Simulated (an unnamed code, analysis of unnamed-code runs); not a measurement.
# Moving an added hole between Br sites in MnBr2 (I4_1/amd)

Question: does an added hole stay on the Br atom where it is started in MnBr2 (I4_1/amd), and if so, how high is the barrier for a hop to another Br site nearby? Model: a cell of 48 host atoms.

Method: plane-wave PAW DFT, PBEsol+U; relaxation of all atoms of a supercell at fixed charge in a uniform background; PAW set soft_1, in the unnamed code.

## Step 1: Starting point

The cell holds 48 atoms: 16 Mn and 32 Br. Cell: a = 10.952 Å, b = 10.952 Å, c = 10.950 Å, α = 90.0°, β = 90.0°, γ = 90.0°. It derives from MnBr2 (space group I4_1/amd). Nearest the centre at fractional (0.500, 0.379, 0.500): Br21 at 1.88 Å, Br19 at 1.88 Å, Mn1 at 1.94 Å, Mn15 at 1.94 Å, Br38 at 3.25 Å, Br48 at 3.25 Å, Mn12 at 3.32 Å, Mn6 at 3.32 Å.

Hubbard terms: Mn d 4.0 eV, Br p 7.0 eV. They were chosen, not fitted, to curb self-interaction in the shells named, the trial site's among them. The two sites are Br21 and Br19. The cell's shortest repeat is 10.9 Å. The host's moments were started antiferromagnetic in the unit cell, high spin.

## Step 2: The cell without the carrier

The neutral cell is relaxed first, from small random displacements, so that bond lengths and moments with the carrier can be set beside those of a relaxed cell without it.

File neutral.relax/input.yaml:

```yaml
crystal:
  lattice:
    - [10.95194635, -6.0e-08, 0.0]
    - [-6.0e-08, 10.95194635, 0.0]
    - [0.0, 0.0, 10.94977192]
  atoms:
    - { symbol: Mn, position: [0.375, 0.375, 0.625], spin: 5.0 }
    - { symbol: Mn, position: [0.375, 0.875, 0.125], spin: 5.0 }
    - { symbol: Mn, position: [0.875, 0.375, 0.125], spin: 5.0 }
    - { symbol: Mn, position: [0.875, 0.875, 0.625], spin: 5.0 }
    - { symbol: Mn, position: [0.375, 0.125, 0.875], spin: -5.0 }
    - { symbol: Mn, position: [0.375, 0.625, 0.375], spin: -5.0 }
    - { symbol: Mn, position: [0.875, 0.125, 0.375], spin: -5.0 }
    - { symbol: Mn, position: [0.875, 0.625, 0.875], spin: -5.0 }
    - { symbol: Mn, position: [0.125, 0.125, 0.625], spin: 5.0 }
    - { symbol: Mn, position: [0.125, 0.625, 0.125], spin: 5.0 }
    - { symbol: Mn, position: [0.625, 0.125, 0.125], spin: 5.0 }
    - { symbol: Mn, position: [0.625, 0.625, 0.625], spin: 5.0 }
    - { symbol: Mn, position: [0.125, 0.375, 0.875], spin: -5.0 }
    - { symbol: Mn, position: [0.125, 0.875, 0.375], spin: -5.0 }
    - { symbol: Mn, position: [0.625, 0.375, 0.375], spin: -5.0 }
    - { symbol: Mn, position: [0.625, 0.875, 0.875], spin: -5.0 }
    - { symbol: Br, position: [0.120873, 0.379127, 0.12153] }
    - { symbol: Br, position: [0.120873, 0.879127, 0.62153] }
    - { symbol: Br, position: [0.620873, 0.379127, 0.62153] }
    - { symbol: Br, position: [0.620873, 0.879127, 0.12153] }
    - { symbol: Br, position: [0.379127, 0.379127, 0.37847] }
    - { symbol: Br, position: [0.379127, 0.879127, 0.87847] }
    - { symbol: Br, position: [0.879127, 0.379127, 0.87847] }
    - { symbol: Br, position: [0.879127, 0.879127, 0.37847] }
    - { symbol: Br, position: [0.129127, 0.370873, 0.62847] }
    - { symbol: Br, position: [0.129127, 0.870873, 0.12847] }
    - { symbol: Br, position: [0.629127, 0.370873, 0.12847] }
    - { symbol: Br, position: [0.629127, 0.870873, 0.62847] }
    - { symbol: Br, position: [0.370873, 0.370873, 0.87153] }
    - { symbol: Br, position: [0.370873, 0.870873, 0.37153] }
    - { symbol: Br, position: [0.870873, 0.370873, 0.37153] }
    - { symbol: Br, position: [0.870873, 0.870873, 0.87153] }
    - { symbol: Br, position: [0.129127, 0.129127, 0.87153] }
    - { symbol: Br, position: [0.129127, 0.629127, 0.37153] }
    - { symbol: Br, position: [0.629127, 0.129127, 0.37153] }
    - { symbol: Br, position: [0.629127, 0.629127, 0.87153] }
    - { symbol: Br, position: [0.379127, 0.120873, 0.12153] }
    - { symbol: Br, position: [0.379127, 0.620873, 0.62153] }
    - { symbol: Br, position: [0.879127, 0.120873, 0.62153] }
    - { symbol: Br, position: [0.879127, 0.620873, 0.12153] }
    - { symbol: Br, position: [0.370873, 0.129127, 0.62847] }
    - { symbol: Br, position: [0.370873, 0.629127, 0.12847] }
    - { symbol: Br, position: [0.870873, 0.129127, 0.12847] }
    - { symbol: Br, position: [0.870873, 0.629127, 0.62847] }
    - { symbol: Br, position: [0.120873, 0.120873, 0.37847] }
    - { symbol: Br, position: [0.120873, 0.620873, 0.87847] }
    - { symbol: Br, position: [0.620873, 0.120873, 0.87847] }
    - { symbol: Br, position: [0.620873, 0.620873, 0.37847] }
basis:
  ecutwfc: 420
  xc_grid: 2
hamiltonian:
  xc: pbesol
  hubbard:
    sites:
      - { species: Mn, l: d, u_eff: 4.0 }
      - { species: Br, l: p, u_eff: 7.0 }
    projectors: ortho-atomic
  pseudopotentials: { kind: paw, paw: { folder: soft_1 }, xc_functional: pbe }
kpoints:
  mp_grid: { grid: [1, 1, 1] }
magnetization:
  spin_polarized: true
  initial_magnetization: 0
  spin_locking: { lock_magnetization: hard }
scf:
  occupations: { method: fermi_dirac, width: 0.01 }
  max_iter: 120
  lower_state_search: "off"
output:
  forces: true
relax:
  f_tol: 0.02
  max_steps: 70
  random_displacement: { amplitude: 0.04, seed: 5492 }
checkpoint:
  write: "../neutral.relax.run"
  compress: false
  write_wavefunctions: true
  write_every: 100000
```

Started as:

```bash
$ dft run input.yaml --threads 8 --pin off --max-ram 17899MiB --backend cpu --events-out ev --progress --plain --runs-dir out
```

Numbers of over 12 decimals in the logs are rounded to 6 here.

Output:

```text
[... repeated set-up lines and file paths are left out, and long positions are rounded to six places ...]
Engine: dft, aarch64-unknown-linux-gnu
Pseudopotentials: kind: paw
Pseudopotential: Mn, paw, valence charge 15, recommended cutoff 420 eV (normal), soft_1/Mn.paw
Pseudopotential: Br, paw, valence charge 7, recommended cutoff 420 eV (normal), soft_1/Br.paw
Functional definition: PBEsol
  exchange = pbesol_x
  correlation = pbesol_c
Crystal: 48 atoms, lattice volume = 1313.372 Å³
Basis set: ecut = 420 eV, 25677 PW (Γ), exchange–correlation on 150×150×150 points (8 copies of the dense FFT grid, shifted against one another)
Bands: 280, of which v1, the nominal top of the filled ones, is band 232 counted from 1 (231 counted from 0)
Symmetry: 1 space group operations
k-points: 1
Non-local potential: Mn, projectors of the file, l = 0: 3, l = 1: 2, l = 2: 3, l = 3: 1
Non-local potential: Br, projectors of the file, l = 0: 2, l = 1: 2, l = 2: 2
PAW form: soft (Blöchl's): semilocal exchange-correlation on the pseudo side does not see the compensation charge
PAW frozen core: Mn, regenerated for the run's functional, and the local potential with it (the file was generated under x = pbe(κ = 0.804, μ = 0.219515), c = pbe(β = 0.066725))
PAW frozen core: Br, regenerated for the run's functional, and the local potential with it (the file was generated under x = pbe(κ = 0.804, μ = 0.219515), c = pbe(β = 0.066725))
PAW one-centre angular grid: Mn, 590 points (default); XC on 64 Gauss nodes
PAW one-centre angular grid: Br, 110 points (default); XC on 64 Gauss nodes
[...]
[... 1 atom left out ...]
  atom  21  Br     0.00180341    -0.00098278    -0.00277161
  [... 13 atoms left out ...]
  atom  35  Br     0.00141638    -0.00329533    -0.00057748
  [... 2 atoms left out ...]
  atom  38  Br     0.00130596     0.00018414     0.00042020
  [... 2 atoms left out ...]
  atom  41  Br     0.00201670     0.00389243    -0.00323171
  [... 6 atoms left out ...]
  atom  48  Br     0.00067697    -0.00022628    -0.00345387
  max |Σ_I F_I| component: 5.74e-5 eV/Å
--- Band table (eV) ---
  k-point 0 ↑: bands = ["-78.0552", "-78.0552", "-78.0549", "-78.0544", [... 272 left out ...] "8.3498", "8.3499", "8.3506", "8.3516"]
  k-point 0 ↓: bands = ["-78.0549", "-78.0548", "-78.0546", "-78.0542", [... 272 left out ...] "8.3497", "8.3504", "8.3508", "8.3513"]
Occupation matrices written to <dir>
--- Relaxed structure (4 steps of the walk, 4 accepted, 0 SCFs on fresh bases) ---
  F+E_penalty+E_count = -149451.02737962 eV   max|allowed force component| = 1.241e-2 eV/Å
  atoms:
    - { symbol: Mn, position: [0.374748, 0.374590, 0.624459] }
    - { symbol: Mn, position: [0.373955, 0.874688, 0.124271] }
[...]
- { symbol: Mn, position: [0.374951, 0.625017, 0.374171] }
[...]
- { symbol: Mn, position: [0.624406, 0.624419, 0.624920] }
[...]
- { symbol: Mn, position: [0.624605, 0.374713, 0.374571] }
[...]
- { symbol: Br, position: [0.619781, 0.379568, 0.620074] }
    [... 1 atom left out ...]
    - { symbol: Br, position: [0.379807, 0.379873, 0.379271] }
    [... 13 atoms left out ...]
    - { symbol: Br, position: [0.629906, 0.129778, 0.370535] }
    [... 2 atoms left out ...]
    - { symbol: Br, position: [0.379691, 0.619515, 0.619770] }
    [... 2 atoms left out ...]
    - { symbol: Br, position: [0.369985, 0.129617, 0.629617] }
    [... 6 atoms left out ...]
    - { symbol: Br, position: [0.619661, 0.619594, 0.379459] }
[key lines of the parts left out:]
SCF converged after 4 iterations
Magnetization: 0.0000 μB (232.0000 up, 232.0000 down)
Free energy (F): -149451.027380 eV
Fermi energy:    4.037665 (↑ 4.037677, ↓ 4.037654) eV
```

Elapsed: 34 s, on 8 threads of Arm Neoverse V2, shared host; peak memory 2.3 GiB; 4.3 min of CPU time.

The largest displacement from an ideal site is 0.024 Å.

(Continued in part 2 of 3.)

[Logs are printed without paths, hosts, clocks, repeated set-up lines and the standing remarks that a program may print on its own settings, such as how far it seeks lower states.]

[Hosts, paths, dates, database ids (printed as entryN), source tags and the programs' standing remarks are cut or masked in the printed files.]
